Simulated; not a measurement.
# Lattice dynamics of ZnS (F-43m), part 2 of 2

Aim: the vibrations of ZnS (F-43m), their spectra, and whether the structure is stable.

DFT PBE, scalar-relativistic, plane waves, PAW.

So far. Step 3 (Tight relaxation): The forces vanish by symmetry and the pressure is 0.000 GPa, within the tolerances set. The cell now holds 20.16 Å³/atom. The relaxed cell has a = 5.444 Å (conventional setting).

The database entry behind the starting cell differs from later determinations by our own check (about 0.1 % short), so it need not match the best structure at ambient conditions.

**4. Linear response at the zone centre**

The zone centre is the only wavevector solved here; it holds the modes that light can see, as far as symmetry allows. The response to a homogeneous field gives the Born charges and the dielectric tensor.

Input file input.yaml:

```yaml
crystal:
  lattice:
    - [0.0, 2.7218044888, 2.7218044888]
    - [2.7218044888, 0.0, 2.7218044888]
    - [2.7218044888, 2.7218044888, 0.0]
  atoms:
    - { symbol: Zn, position: [0.25, 0.25, 0.25] }
    - { symbol: S, position: [0.0, 0.0, 0.0] }
kpoints:
  mp_grid: { grid: [8, 8, 8] }
hamiltonian:
  xc: pbe
scf:
  occupations: { method: fixed }
output:
  eigenvalues: true
phonons:
  method: dfpt
  dielectric: true
  rigid_motions: translations
```

Run with:

```sh
$ dft run input.yaml --threads 4 --pin off --max-ram 8192MiB --backend cpu --events-out ev --progress --plain --runs-dir out
```

Numbers of over 12 decimals in the logs are rounded to 6 here.

The log of the run:

```text
[...]
Crystal: 2 atoms, lattice volume = 40.327 Å³
Basis set: ecut = 420 eV, 749 PW (Γ), exchange–correlation on 54×54×54 points (8 copies of the dense FFT grid, shifted against one another)
Bands: 13, of which v1, the nominal top of the filled ones, is band 9 counted from 1 (8 counted from 0)
Symmetry: 24 space group operations
k-points: 95 of 512 (irreducible under 4 space group operations, time reversal used)
[...]
SCF iter   1: F=—  HF=-4222.733949 eV  |F-HF|=—  |Δ(HF+E_count)|=         —  Δρ=5.98e-4  dr2=1.98e-4  ethr=1.77e-3  ⟨swp⟩=4.8  Hψ=6446  notcnv=0  defer=180
[...]
SCF iter   7: F=-4222.734173 eV  HF=-4222.734173 eV  |F-HF|=3.27e-11  |Δ(HF+E_count)|=   9.35e-9  Δρ=4.58e-7  dr2=7.08e-11  ethr=1.00e-12  ⟨swp⟩=6.5  Hψ=8340  notcnv=0
SCF 1 converged in 7 iterations: F = -4222.734173 eV  dr2 = 7.08e-11
[...]
DFPT response loops at Γ: preconditioner auto → none (the input reference at scf.mixing.eps_inf says where Resta's filter doesn't serve); β = 0.50; Broyden in place of MSR1
── the response to a field inside a basis, on 8×8×8 k-points: an SCF that follows is theirs, and a resumed run solves both again ──
Bands: 10, of which v1, the nominal top of the filled ones, is band 9 counted from 1 (8 counted from 0)
k-points: 60 of 512 (irreducible under 6 space group operations, time reversal used)
[...]
Eigensolver: Dense (60 Hₖ)
SCF iter   1: F=—  HF=-4222.734157 eV  |F-HF|=—  |Δ(HF+E_count)|=         —  Δρ=1.92e-4  dr2=5.34e-6  ethr=1.00e-1
[...]
SCF iter   4: F=-4222.734154 eV  HF=-4222.734154 eV  |F-HF|=2.19e-8  |Δ(HF+E_count)|=   1.88e-6  Δρ=1.26e-5  dr2=4.38e-8  ethr=1.23e-8
SCF 1 converged in 4 iterations: F = -4222.734154 eV  dr2 = 4.38e-8
[...]
WARN: field response: ε∞ stands inside a basis, on 8×8×8 points; the force constants stand on the 8×8×8 k-mesh, whose period is 12.78 times the interband length at k = (0.0000, 0.0000, 0.0000), direct gap 2.015 eV, under 14: take them and everything formed from them as unconverged, and compare with a denser kpoints.mp_grid
SCF converged after 7 iterations
Free energy (F): -4222.734173 eV
[...]
Internal energy: -4222.734173 eV  (E = F + TS)
E sigma→0 (E₀):  -4222.734173 eV
Fermi energy:    5.505486 eV
[...]
--- Band table (eV; the first three rows and the last of 95) ---
  k-point 0: bands = [... 5 lower, -0.2717, 5.5055, 5.5055, 5.5055, 7.5203, 11.8901, 11.8901, 11.8901]
  k-point 1: bands = [... 5 lower, -0.2733, 4.4051, 5.3638, 5.3638, 8.3434, 11.7841, 12.1351, 12.1351]
  k-point 2: bands = [... 5 lower, -0.2702, 2.7247, 5.0543, 5.0543, 8.9101, 12.3721, 12.4968, 12.4968]
  k-point 94: bands = [... 5 lower, 0.1066, 1.0213, 2.8621, 2.8764, 11.2009, 11.4308, 13.3102, 13.7090]
--- Phonons (Γ-DFPT): 2 representative perturbations + reference, on 95 of 512 k-points (Σ response iterations 6) ---
  k mesh reduced under 4 symmetry operations, with k and −k counted as one. Each operation leaves every solved perturbation unchanged. A smaller set is not considered because the run solves the response to a homogeneous field
  ASR residual: 3.793e-4 → 0.000e0 eV/Å²; symmetrization residual: 6.233e-7 eV/Å²
  ASR residual per site (eV/Å²): 1.18e-4 3.79e-4
  Γ frequencies (cm⁻¹): 0.00 0.00 0.00 260.02 260.02 260.02
  ε∞ (high-frequency dielectric tensor):
        5.947775    -0.000000     0.000000
       -0.000000     5.947775     0.000000
        0.000000     0.000000     5.947775
  ε⁰ (static dielectric tensor: ions relaxed, cell fixed):
        9.383397    -0.000000     0.000000
       -0.000000     9.383397     0.000000
        0.000000     0.000000     9.383397
  ε⁰ − ε∞ (ionic part):
        3.435623     0.000000     0.000000
        0.000000     3.435623     0.000000
        0.000000     0.000000     3.435623
  softest optical mode at Γ: 260.02 cm⁻¹; the repairs (sum rule, projections) moved no ω² at Γ by more than (1.80 cm⁻¹)²
  Born effective charges Z* (e; rows j = field, columns β = displacement):
    site 0:
         2.02362   -0.00000    0.00000
         0.00000    2.02362    0.00000
         0.00000    0.00000    2.02362
    site 1:
        -2.02362    0.00000   -0.00000
        -0.00000   -2.02362   -0.00000
        -0.00000   -0.00000   -2.02362
  Z* charge neutrality: 4.228e-4 e pre-enforcement
  solved inside a basis spanned on kpoints, on 8×8×8 k-points, its susceptibility summed on 12×12×12: ε∞ is read to err by 1.6e-2, Z* by 1.3e-2 e (field_mesh: kpoints solves on kpoints); Z* is corrected for what the basis lacks
  optical modes at Γ without the LO–TO term, one row a degenerate level:
      ω (cm⁻¹)  modes    IR ((D/Å)²/amu)
        260.02      3            13.1755
  optical modes at Γ + LO–TO along q̂ = [1.0000, 0.0000, 0.0000]:
      ω (cm⁻¹)  modes    IR ((D/Å)²/amu)
        260.02      2             8.7837
        326.59      1             4.3918
  optical modes at Γ + LO–TO along q̂ = [0.0000, 1.0000, 0.0000]:
      ω (cm⁻¹)  modes    IR ((D/Å)²/amu)
        260.02      2             8.7837
        326.59      1             4.3918
  optical modes at Γ + LO–TO along q̂ = [0.0000, 0.0000, 1.0000]:
      ω (cm⁻¹)  modes    IR ((D/Å)²/amu)
        260.02      2             8.7837
        326.59      1             4.3918
```

Elapsed: 37 s, on 4 threads of Intel Xeon at 2.50GHz (Skylake/Cascade Lake), shared host; peak memory 0.54 GiB.

In the SCF lines HF is the Harris–Foulkes energy and dr2 the Hartree energy of the density residual, in eV; the loop may stop once dr2 is under the threshold and the program's other checks hold. Hψ counts applications of the Hamiltonian.

This step gave:

- sum-rule residual before enforcement: 3.79e-4 eV/Å²
- miss of the charge sum rule: 4.23e-4 e
- estimated error of the dielectric tensor: 0.01594
- estimated error of the Born charges: 0.01271 e
- point group: -43m
- highest optical mode at the zone centre (no LO-TO term): 260.0 cm⁻¹
- lowest optical zone-centre mode: 260.0 cm⁻¹
- mean high-frequency dielectric constant: 5.948
- largest Born charge (third of the trace): 2.024 e
- mean static dielectric constant: 9.383
- top of the zone-centre spectrum with the field: 326.6 cm⁻¹

Without the LO-TO term. Patterns of degenerate modes are one choice out of their space. The modes at Γ (shares of kinetic energy by element, %):

| mode | frequency (cm⁻¹) | symmetry | Zn % | S % |
| --- | --- | --- | --- | --- |
| 1 | 0.0 | acoustic | 67 | 33 |
| 2 | 0.0 | acoustic | 67 | 33 |
| 3 | 0.0 | acoustic | 67 | 33 |
| 4 | 260.0 | T2 | 33 | 67 |
| 5 | 260.0 | T2 | 33 | 67 |
| 6 | 260.0 | T2 | 33 | 67 |

Displacements in mode 5 (260.0 cm⁻¹), the largest set to 1:
```
Zn1  0.00 -0.49  0.00
S2   0.00  1.00  0.00
```

Optical modes at the zone centre, without and with the macroscopic field of the longitudinal modes; each column is sorted by frequency, so a row need not hold one and the same mode. Modes with and without the field, by row:

| rank among optical modes | no field (cm⁻¹) | q along (1, 0, 0) (cm⁻¹) |
| --- | --- | --- |
| 1 | 260 | 260 |
| 2 | 260 | 260 |
| 3 | 260 | 326.6 |

Born charge (rows field, columns displacement) (e), principal values of the symmetric part by kind of site:

| atom | atoms with these values | low | middle | high | mean |
| --- | --- | --- | --- | --- | --- |
| Zn1 | 1 | 2.02 | 2.02 | 2.02 | 2.02 |
| S2 | 1 | -2.02 | -2.02 | -2.02 | -2.02 |

In full for S2:

```
-2.02  0.00  0.00
 0.00 -2.02  0.00
 0.00  0.00 -2.02
```

High-frequency dielectric tensor:

```
5.95 0.00 0.00
0.00 5.95 0.00
0.00 0.00 5.95
```

Static dielectric tensor (ions relaxed, fixed cell):

```
9.38 0.00 0.00
0.00 9.38 0.00
0.00 0.00 9.38
```

Transverse modes. Infrared lines, with heights relative to the strongest:

| position (cm⁻¹) | label | relative intensity |
| --- | --- | --- |
| 260 | T2 | 100 |

Before it was imposed, the acoustic sum rule was missed by 3.8e-4 eV/Å² and the charge sum rule by 4.2e-4 e. Small misses are needed for a sound result but don't prove that mesh and cutoff are converged. The lowest optical mode is real, 260 cm⁻¹.

The log warns of the k mesh: “the force constants stand on the 8×8×8 k-mesh, whose period is 12.78 times the interband length at k = (0.0000, 0.0000, 0.0000), direct gap 2.015 eV, under 14: take them and everything formed from them as unconverged”.

**5. Summary of results**

```yaml
space_group_after_relaxation_within_0p01_a: F-43m
volume_per_atom: 20.2 Å³
gap_on_the_k_mesh: 2.01 eV
highest_optical_mode_at_the_zone_centre_no_lo_to_term: 260 cm⁻¹
top_of_the_zone_centre_spectrum_with_the_field: 327 cm⁻¹
lowest_optical_zone_centre_mode: 260 cm⁻¹
mean_high_frequency_dielectric_constant: 5.95
mean_static_dielectric_constant: 9.38
largest_born_charge_third_of_the_trace: 2.02 e
imaginary_modes_at_gamma_the_only_wavevector_solved: none
```

In words: The structure is stable against zone-centre distortions, since no mode there is imaginary; other wavevectors were not solved, so zone-boundary instabilities are untested. Without the field, the optical modes at Γ form one degenerate level at 260 cm⁻¹. No dispersion was computed. The highest mode in this list at Γ, 260.0 cm⁻¹, has its largest share on S (67 % of the kinetic energy). With the macroscopic field of the longitudinal modes the top of the zone-centre spectrum lies at 327 cm⁻¹, against 260 cm⁻¹ without it. Lattice motion raises the mean dielectric constant from 5.948 to 9.383. The strongest infrared line is at 260 cm⁻¹. With the field response the log warns that the k mesh is coarse for the force constants too, so the frequencies may not be converged. These are harmonic frequencies at zero temperature: anharmonic shifts, linewidths and thermal expansion are left out.

Calculation against experiment:

| quantity | measured | PBE, PAW |
| --- | --- | --- |
| lattice constant a (Å) | 5.411 | 5.444 (+0.6 %) |
| band gap (direct gap) (eV) | 3.85 | 2.01 (-1.84 eV) |

Measured values from pmc:11595366 (2024) and arxiv:0911.5022 (2009).

Verdict: The lattice constant a is off by +0.6 %: good agreement. The band gap is off by -1.84 eV: a clear miss. Local and semilocal functionals usually give gaps below the measured ones. Zero-point and thermal motion shift the measured gap. The grades are ours: good and fair within 0.7 and 1.5 % for the lattice constant a. Zero-point motion and thermal expansion are not in the computed lattice constants. As a rule both would widen the computed cell, so the excess over experiment is if anything larger than shown.

[Logs are printed without paths, hosts, clocks, repeated set-up lines and the standing remarks that a program may print on its own settings, such as how far it seeks lower states.]

[Hosts, paths, dates, database ids (printed as entryN), source tags and the programs' standing remarks are cut or masked in the printed files.]
